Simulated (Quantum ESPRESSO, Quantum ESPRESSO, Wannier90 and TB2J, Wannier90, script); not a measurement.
**CoCl2: a test of exchange couplings that could not be completed**

Aim: exchange couplings of CoCl2 from a Wannier model, and a test of them on the energies of other orders.

Main program and level: Quantum ESPRESSO, Wannier90 and TB2J; PBE, plane waves, collinear spins.

**1. Set-up**

Symmetry: P-3m1, No. 164, trigonal system. Conventional cell: a = 3.540 Å, b = 3.540 Å, c = 5.973 Å, α = 90.00°, β = 90.00°, γ = 120.00°. Nearest to Co lie 6 Cl at 2.44 Å. Cl has 3 Co at 2.44 Å nearest. Farther neighbours and most contacts between anions are not listed.

As a file:

```cif
data_structure
_symmetry_space_group_name_H-M 'P-3m1'
_symmetry_Int_Tables_number 164
_cell_length_a 3.5400
_cell_length_b 3.5400
_cell_length_c 5.9725
_cell_angle_alpha 90.000
_cell_angle_beta 90.000
_cell_angle_gamma 120.000
_cell_volume 64.82
loop_
_atom_site_label
_atom_site_type_symbol
_atom_site_symmetry_multiplicity
_atom_site_Wyckoff_symbol
_atom_site_fract_x
_atom_site_fract_y
_atom_site_fract_z
_atom_site_occupancy
Co1 Co 1 a 0.00000 0.00000 0.00000 1
Cl1 Cl 2 d 0.66667 0.33333 0.77826 1
```

The cell is taken from the Materials Project. The cell comes from a database of computed structures and need not be a phase that has been made.

**2. Self-consistent run**

Isotropic couplings come from the two spin channels of a collinear state, so this run has no spin–orbit coupling. It also sets the energy scale for the windows.

Starting order: parallel moments.

scf.in

```
&control
  calculation = 'scf', prefix = 'w', outdir = './tmp', pseudo_dir = './pseudo'
/
&system
  ibrav = 0, nat = 3, ntyp = 2
  ecutwfc = 72
  occupations = 'smearing', smearing = 'fd', degauss = 0.003675
  nbnd = 21
  nspin = 2
  starting_magnetization(1) = 0.265
/
&electrons
  conv_thr = 1e-09, mixing_beta = 0.4, mixing_mode = 'plain', electron_maxstep = 100
/
CELL_PARAMETERS angstrom
 3.54001195 0.00000000 0.00000000
 -1.77000598 3.06574028 0.00000000
 0.00000000 0.00000000 5.97250627
ATOMIC_SPECIES
 Co 1.0 Co.upf
 Cl 1.0 Cl.upf
ATOMIC_POSITIONS crystal
 Co 0.00000000 0.00000000 0.00000000
 Cl 0.66666667 0.33333333 0.77825512
 Cl 0.33333333 0.66666667 0.22174488
K_POINTS automatic
 6 6 3 0 0 0
```

Run with:

```
OMP_NUM_THREADS=1 mpirun -n 4 pw.x -nk 4 -in scf.in > scf.out
```

Output:

```text
[excerpt: banner, timings and solver notes left out]
Program PWSCF v.7.5 starts
     bravais-lattice index     =            0
     lattice parameter (alat)  =       6.6897  a.u.
     unit-cell volume          =     437.4146 (a.u.)^3
     number of atoms/cell      =            3
     number of atomic types    =            2
     number of electrons       =        31.00
     number of Kohn-Sham states=           21
     kinetic-energy cutoff     =      72.0000  Ry
     charge density cutoff     =     288.0000  Ry
     scf convergence threshold =      1.0E-09
     mixing beta               =       0.4000
     number of iterations used =            8  plain     mixing
     Exchange-correlation= PBE
                           (   1   4   3   4   0   0   0)
     celldm(1)=   6.689653  celldm(2)=   0.000000  celldm(3)=   0.000000
     celldm(4)=   0.000000  celldm(5)=   0.000000  celldm(6)=   0.000000
     crystal axes: (cart. coord. in units of alat)
               a(1) = (   1.000000   0.000000   0.000000 )
               a(2) = (  -0.500000   0.866025   0.000000 )
               a(3) = (   0.000000   0.000000   1.687143 )
     reciprocal axes: (cart. coord. in units 2 pi/alat)
               b(1) = (  1.000000  0.577350 -0.000000 )
               b(2) = (  0.000000  1.154701  0.000000 )
               b(3) = (  0.000000 -0.000000  0.592718 )
     PseudoPot. # 1 for Co read from file:
     ./pseudo/Co.upf
     Pseudo is Norm-conserving + core correction, Zval = 17.0
     Generated using ONCVPSP code by D. R. Hamann
     PseudoPot. # 2 for Cl read from file:
     ./pseudo/Cl.upf
     Pseudo is Norm-conserving + core correction, Zval =  7.0
     Generated using ONCVPSP code by D. R. Hamann
     atomic species   valence    mass     pseudopotential
     Co               17.00     1.00000     Co( 1.00)
     Cl                7.00     1.00000     Cl( 1.00)
     Starting magnetic structure
     atomic species   magnetization
     Co              0.265
     Cl              0.000
     12 Sym. Ops., with inversion, found
   Cartesian axes
     site n.     atom                  positions (alat units)
         1        Co     tau(   1) = (   0.0000000   0.0000000   0.0000000  )
         2        Cl     tau(   2) = (   0.5000000   0.2886751   1.3130277  )
         3        Cl     tau(   3) = (  -0.0000000   0.5773503   0.3741153  )
[... cut ...]
          k = 0.3333 0.5774 0.0000 (  4539 PWs)   bands (ev):
   -88.7896 -52.1183 -51.8543 -51.8543  -9.5423  -9.5423   0.1512   0.7126
     0.7126   1.7315   2.1123   2.1123   5.1036   5.1036   5.3807   6.5533
     6.5533  11.2354  14.0042  14.1874  14.1874
          k = 0.3333 0.5774 0.1976 (  4551 PWs)   bands (ev):
   -88.7898 -52.1195 -51.8546 -51.8546  -9.5410  -9.5410   0.2375   0.5695
     0.5695   1.5855   2.3006   2.3006   5.0781   5.0781   5.3882   6.6711
     6.6711  11.6567  13.2106  13.2106  14.0316
          k = 0.0000 0.1925-0.1976 (  4492 PWs)   bands (ev):
   -88.7892 -52.1185 -51.8503 -51.8483 -10.3604  -9.6597   0.5229   1.3284
     1.9441   2.3351   2.8762   3.0019   4.6217   4.7975   5.6487   6.6204
     6.8456  11.0707  11.8508  13.0690  14.4427
          k = 0.0000 0.3849-0.1976 (  4497 PWs)   bands (ev):
   -88.7892 -52.1179 -51.8529 -51.8490  -9.9575  -9.5477   0.1869   0.5522
     1.9025   1.9624   2.3450   2.6663   4.6166   5.0446   5.6152   6.7349
     6.7619  10.9341  11.7195  13.6840  14.4678
          k =-0.1667 0.4811-0.1976 (  4524 PWs)   bands (ev):
   -88.7895 -52.1185 -51.8546 -51.8514  -9.7129  -9.5134  -0.0654   0.4856
     1.4310   1.8563   2.1399   2.4640   4.8705   5.0766   5.4954   6.5718
     6.8464  11.1766  12.2784  13.9744  14.1297
     the Fermi energy is     5.2824 ev
!    total energy              =    -371.77066237 Ry
     estimated scf accuracy    <          3.0E-10 Ry
     smearing contrib. (-TS)   =      -0.00043074 Ry
     internal energy E=F+TS    =    -371.77023163 Ry
     The total energy is F=E-TS. E is the sum of the following terms:
     one-electron contribution =    -300.93027072 Ry
     hartree contribution      =     161.12221551 Ry
     xc contribution           =     -74.01779339 Ry
     ewald contribution        =    -157.94438303 Ry
     total magnetization       =     3.00 Bohr mag/cell
     absolute magnetization    =     3.03 Bohr mag/cell
     convergence has been achieved in  17 iterations
     XML data file, charge density, pseudopotentials, collected wavefunctions
     Called by init_run:
     Called by electrons:
     Called by c_bands:
     Called by *egterg:
     Called by h_psi:
                                        0.00s GPU  (     599 calls)
     General routines
     Parallel routines
=------------------------------------------------------------------------------=
   JOB DONE.
=------------------------------------------------------------------------------=
=------------------------------------------------------------------------------=
   JOB DONE.
=------------------------------------------------------------------------------=
```

Elapsed: 24 s, on 4 MPI ranks of Arm Neoverse V1, shared host.

Numbers from this step:

* Fermi energy: 5.282 eV
* magnetization: 3 μB
* absolute magnetization: 3.03 μB

Spin moment in the sphere by atom:

```csv
atom,spin moment in the sphere (μB)
Co1,2.51
Cl2,0.18
Cl3,0.18
```

The run ends ferromagnetic, in the typed pattern.

**3. States on the Wannier mesh**

This interface needs every point of a uniform mesh, without symmetry, and many empty states for the outer window.

nscf.in

```
&control
  calculation = 'nscf', prefix = 'w', outdir = './tmp', pseudo_dir = './pseudo', verbosity = 'low'
/
&system
  ibrav = 0, nat = 3, ntyp = 2
  ecutwfc = 72
  occupations = 'smearing', smearing = 'fd', degauss = 0.003675
  nbnd = 27
  nspin = 2
  starting_magnetization(1) = 0.265
  nosym = .true., noinv = .true.
/
&electrons
  conv_thr = 1e-09, mixing_beta = 0.4, mixing_mode = 'plain', electron_maxstep = 100, diago_full_acc = .true.
/
CELL_PARAMETERS angstrom
 3.54001195 0.00000000 0.00000000
 -1.77000598 3.06574028 0.00000000
 0.00000000 0.00000000 5.97250627
ATOMIC_SPECIES
 Co 1.0 Co.upf
 Cl 1.0 Cl.upf
ATOMIC_POSITIONS crystal
 Co 0.00000000 0.00000000 0.00000000
 Cl 0.66666667 0.33333333 0.77825512
 Cl 0.33333333 0.66666667 0.22174488
K_POINTS crystal
48
 0.0000000000 0.0000000000 0.0000000000 0.02083333
 0.0000000000 0.0000000000 0.3333333333 0.02083333
 0.0000000000 0.0000000000 0.6666666667 0.02083333
 ... (the rest of the uniform mesh)
```

Run with:

```
OMP_NUM_THREADS=1 mpirun -n 4 pw.x -nk 4 -in nscf.in > nscf.out
```

Output:

```text
[excerpt: banner, timings and solver notes left out]
[banner, memory and clock lines left out]
     bravais-lattice index     =            0
     lattice parameter (alat)  =       6.6897  a.u.
     unit-cell volume          =     437.4146 (a.u.)^3
     number of atoms/cell      =            3
     number of atomic types    =            2
     number of electrons       =        31.00
     number of Kohn-Sham states=           27
     kinetic-energy cutoff     =      72.0000  Ry
     charge density cutoff     =     288.0000  Ry
[...]
17.0050  18.5796  20.5542
          k = 0.7500 1.2990 0.3951 (  4527 PWs)   bands (ev):
   -88.7895 -52.1188 -51.8539 -51.8523  -9.7253  -9.5017   0.0984   0.5277
     1.1688   1.8216   2.0594   2.5610   4.9810   5.0372   5.4813   6.5247
     6.7965  11.5135  12.6017  13.5527  14.4062  14.9992  15.1912  15.7970
    17.0050  18.5796  20.5542
     the Fermi energy is     5.2843 ev
     (compare with:     5.2824 eV, computed in scf)
     XML data file, pseudopotentials, collected wavefunctions
                                        0.00s GPU  (    1380 calls)
                                        0.00s GPU  (    1380 calls)
```

It took 50 s on 4 MPI ranks; 3.3 min of CPU time.

**4. The interface to Wannier90, spin up**

Overlaps and projections are written for Wannier90; the same call with spin_component = 'down' serves the other channel.

pw2wan.in

```
&inputpp
  outdir = './tmp', prefix = 'w', seedname = 'w_up'
  write_mmn = .true., write_amn = .true., spin_component = 'up'
/
```

Run with:

```
OMP_NUM_THREADS=1 mpirun -n 4 pw2wannier90.x -in pw2wan.in > pw2wannier90_up.out
```

Output:

```text
[excerpt: banner, timings and solver notes left out]
[banner, memory and clock lines left out]
     Reading nscf_save data
     ./tmp/w.save/
     IMPORTANT: XC functional enforced from input :
     Exchange-correlation= PBE
                           (   1   4   3   4   0   0   0)
     Any further DFT definition will be discarded
     Please, verify this is what you really want
     Reading collected, re-writing distributed wavefunctions
      Spin CASE ( up )
  Wannier mode is: standalone
  -----------------
  *** Reading nnkp
  -----------------
[...]
[... cut ...]
   -0.000005    0.577353    0.374107  1  2  1    1.000000
   -0.000005    0.577353    0.374107  1  3  1    1.000000
  Reading data about k-point neighbours
  All neighbours are found
  Opening pp-files
  *** Compute  A projections
  Number of local k points =       96
  AMN calculated
  ---------------
  *** Compute  M
  ---------------
  Number of local k points =       96
  MMN calculated
  *** Orbital terms are not computed
  *** SHC terms are not computed
  ----------------
  *** Write bands
  ----------------
  *** Plot info is not printed
  *** Parity info is not printed
  ------------
  *** Stop pp
  ------------
     Internal routines:
     Internal routines:
```

The job ended after 11 s (4 MPI ranks).

**5. Subspace and localisation, spin up**

Wannier90 first disentangles the subspace, then fixes the gauge.

w_up.win

```
num_wann = 14
num_bands = 23
exclude_bands = 1-4
dis_win_max = 18.19
dis_froz_max = 7.28
dis_num_iter = 200
dis_conv_tol = 1e-7
dis_mix_ratio = 0.8
num_iter = 100
conv_tol = 1e-6
conv_window = 4
num_print_cycles = 50
guiding_centres = true
write_hr = true
write_xyz = true
begin projections
f=0.000000,0.000000,0.000000:s;d
f=0.666667,0.333333,0.778255:s;p
f=0.333333,0.666667,0.221745:s;p
end projections
begin unit_cell_cart
ang
 3.54001195 0.00000000 0.00000000
 -1.77000598 3.06574028 0.00000000
 0.00000000 0.00000000 5.97250627
end unit_cell_cart
begin atoms_frac
Co 0.00000000 0.00000000 0.00000000
Cl 0.66666667 0.33333333 0.77825512
Cl 0.33333333 0.66666667 0.22174488
end atoms_frac
mp_grid = 4 4 3
begin kpoints
 0.0000000000 0.0000000000 0.0000000000
 0.0000000000 0.0000000000 0.3333333333
 0.0000000000 0.0000000000 0.6666666667
 ... (the rest of the uniform mesh)
end kpoints
```

Run with:

```
OMP_NUM_THREADS=1 mpirun -n 4 wannier90.x w_up > wannier90_up.out
```

Output:

```text
[excerpt: banners, tables of k-points and intermediate centres left out]
                                    SYSTEM
                                    ------
                              Lattice Vectors (Ang)
                    a_1     3.540012   0.000000   0.000000
                    a_2    -1.770006   3.065740   0.000000
                    a_3     0.000000   0.000000   5.972506
                   Unit Cell Volume:      64.81816  (Ang^3)
                        Reciprocal-Space Vectors (Ang^-1)
                    b_1     1.774905   1.024742  -0.000000
[...]
 All done: wannier90 exiting
```

Read from the output:

```
gauge-invariant spread : 10.34 Å²
diagonal spread        : 0.003139 Å²
off-diagonal spread    : 1.840 Å²
total spread           : 12.19 Å²
```

Interpolated by postw90 (geninterp) along a path through the zone, the model misses the run's bands near the Fermi energy by 7.3 meV r.m.s. (25 meV at most).

**6. Subspace and localisation, spin down**

w_dn.win is the same file as w_up.win; the overlaps are those of the other spin channel.

Run with:

```
OMP_NUM_THREADS=1 mpirun -n 4 wannier90.x w_dn > wannier90_dn.out
```

Output:

```text
[excerpt: banners, tables of k-points and intermediate centres left out]
                                    SYSTEM
                                    ------
                              Lattice Vectors (Ang)
                    a_1     3.540012   0.000000   0.000000
                    a_2    -1.770006   3.065740   0.000000
                    a_3     0.000000   0.000000   5.972506
                   Unit Cell Volume:      64.81816  (Ang^3)
                        Reciprocal-Space Vectors (Ang^-1)
                    b_1     1.774905   1.024742  -0.000000
[...]
 All done: wannier90 exiting
```

Read from the output:

- gauge-invariant spread: 10.91 Å²
- diagonal spread: 0.003520 Å²
- off-diagonal spread: 1.964 Å²
- total spread: 12.88 Å²

Interpolated by postw90 (geninterp) along a path through the zone, the model misses the run's bands near the Fermi energy by 6.1 meV r.m.s. (32 meV at most).

[end of part 1 of 2]

[Logs and program files are shortened in this print: banners, set-up blocks, solver, clock and traceback lines can be left out without a mark of their own.]

[Logs are printed without paths, hosts, clocks, repeated set-up lines and the standing remarks that a program may print on its own settings, such as how far it seeks lower states.]

[Hosts, paths, dates, database ids (printed as entryN), source tags and the programs' standing remarks are cut or masked in the printed files.]

[Where a cell is said to come from a database of computed structures, the database is the Materials Project.]

[Lattice constants of own cells that a recipe calls measured were typed without a cited source.]
